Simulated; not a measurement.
Entries from a set of simulations; values are calculated unless marked as measured.

### Pb (Fm-3m): Migdal–Eliashberg transition temperature

The structure is cubic, space group Fm-3m (No. 225). Conventional cell: a = 5.031 Å, b = 5.031 Å, c = 5.031 Å, α = 90.00°, β = 90.00°, γ = 90.00°. Nearest to Pb lie 12 Pb at 3.56 Å.

| Quantity | Value |
| --- | --- |
| method | DFT PBE, scalar-relativistic, plane waves, PAW |
| program | unnamed code |
| settings of one run | cutoff 420 eV, 12×12×12 k-mesh, Methfessel-Paxton occupations, smearing width 0.2 eV, 20×20×20 scattering mesh, 4×4×4 q-mesh |
| cost | 7 runs, 5.4 min in all on 4 threads of Arm Neoverse V1, shared host (the runs of this entry) |
| notes | The program’s warnings: eigensolver not converged. No spin–orbit coupling, which matters for Pb. Rows over the melting point describe no crystal. By the run’s own test λ is not converged in the fine mesh: it moves by 4 % between the two finest, and by up to 19 % in the other runs. The run’s transport test calls it not converged in the mesh; ρ(300 K) moves by 3 % in the component that moves most. μ* is a typed number, phonons are harmonic, and spin fluctuations are left out; at μ* = 0.13 McMillan’s formula turns 1 % in λ into about 1.5 % in Tc. |
| meshes | q 4×4×4, k 12×12×12, scattering 20×20×20 |
| coupling constant λ | 1.12 |
| log mean phonon energy ħω_log | 5.21 meV |
| Allen–Dynes Tc at μ* = 0.1 | 5.32 K |
| Allen–Dynes Tc at μ* = 0.13 | 4.63 K |
| anisotropic Eliashberg Tc at μ* = 0.1 | 5.4 K |
| anisotropic Eliashberg Tc at μ* = 0.13 | 4.65 K |

In the last run (PBE, q 4×4×4, k 12×12×12, scattering 20×20×20), with λ = 1.1 and ħω_log = 5.21 meV, Tc at μ* = 0.13 is 4.4 K by McMillan's formula, 4.6 K by Allen and Dynes's and 4.7 K by the anisotropic Eliashberg equations. Raising μ* from 0.10 to 0.16 lowers the Allen–Dynes value from 5.3 to 4.0 K.

[Hosts, paths, dates, database ids (printed as entryN), source tags and the programs' standing remarks are cut or masked in the printed files.]
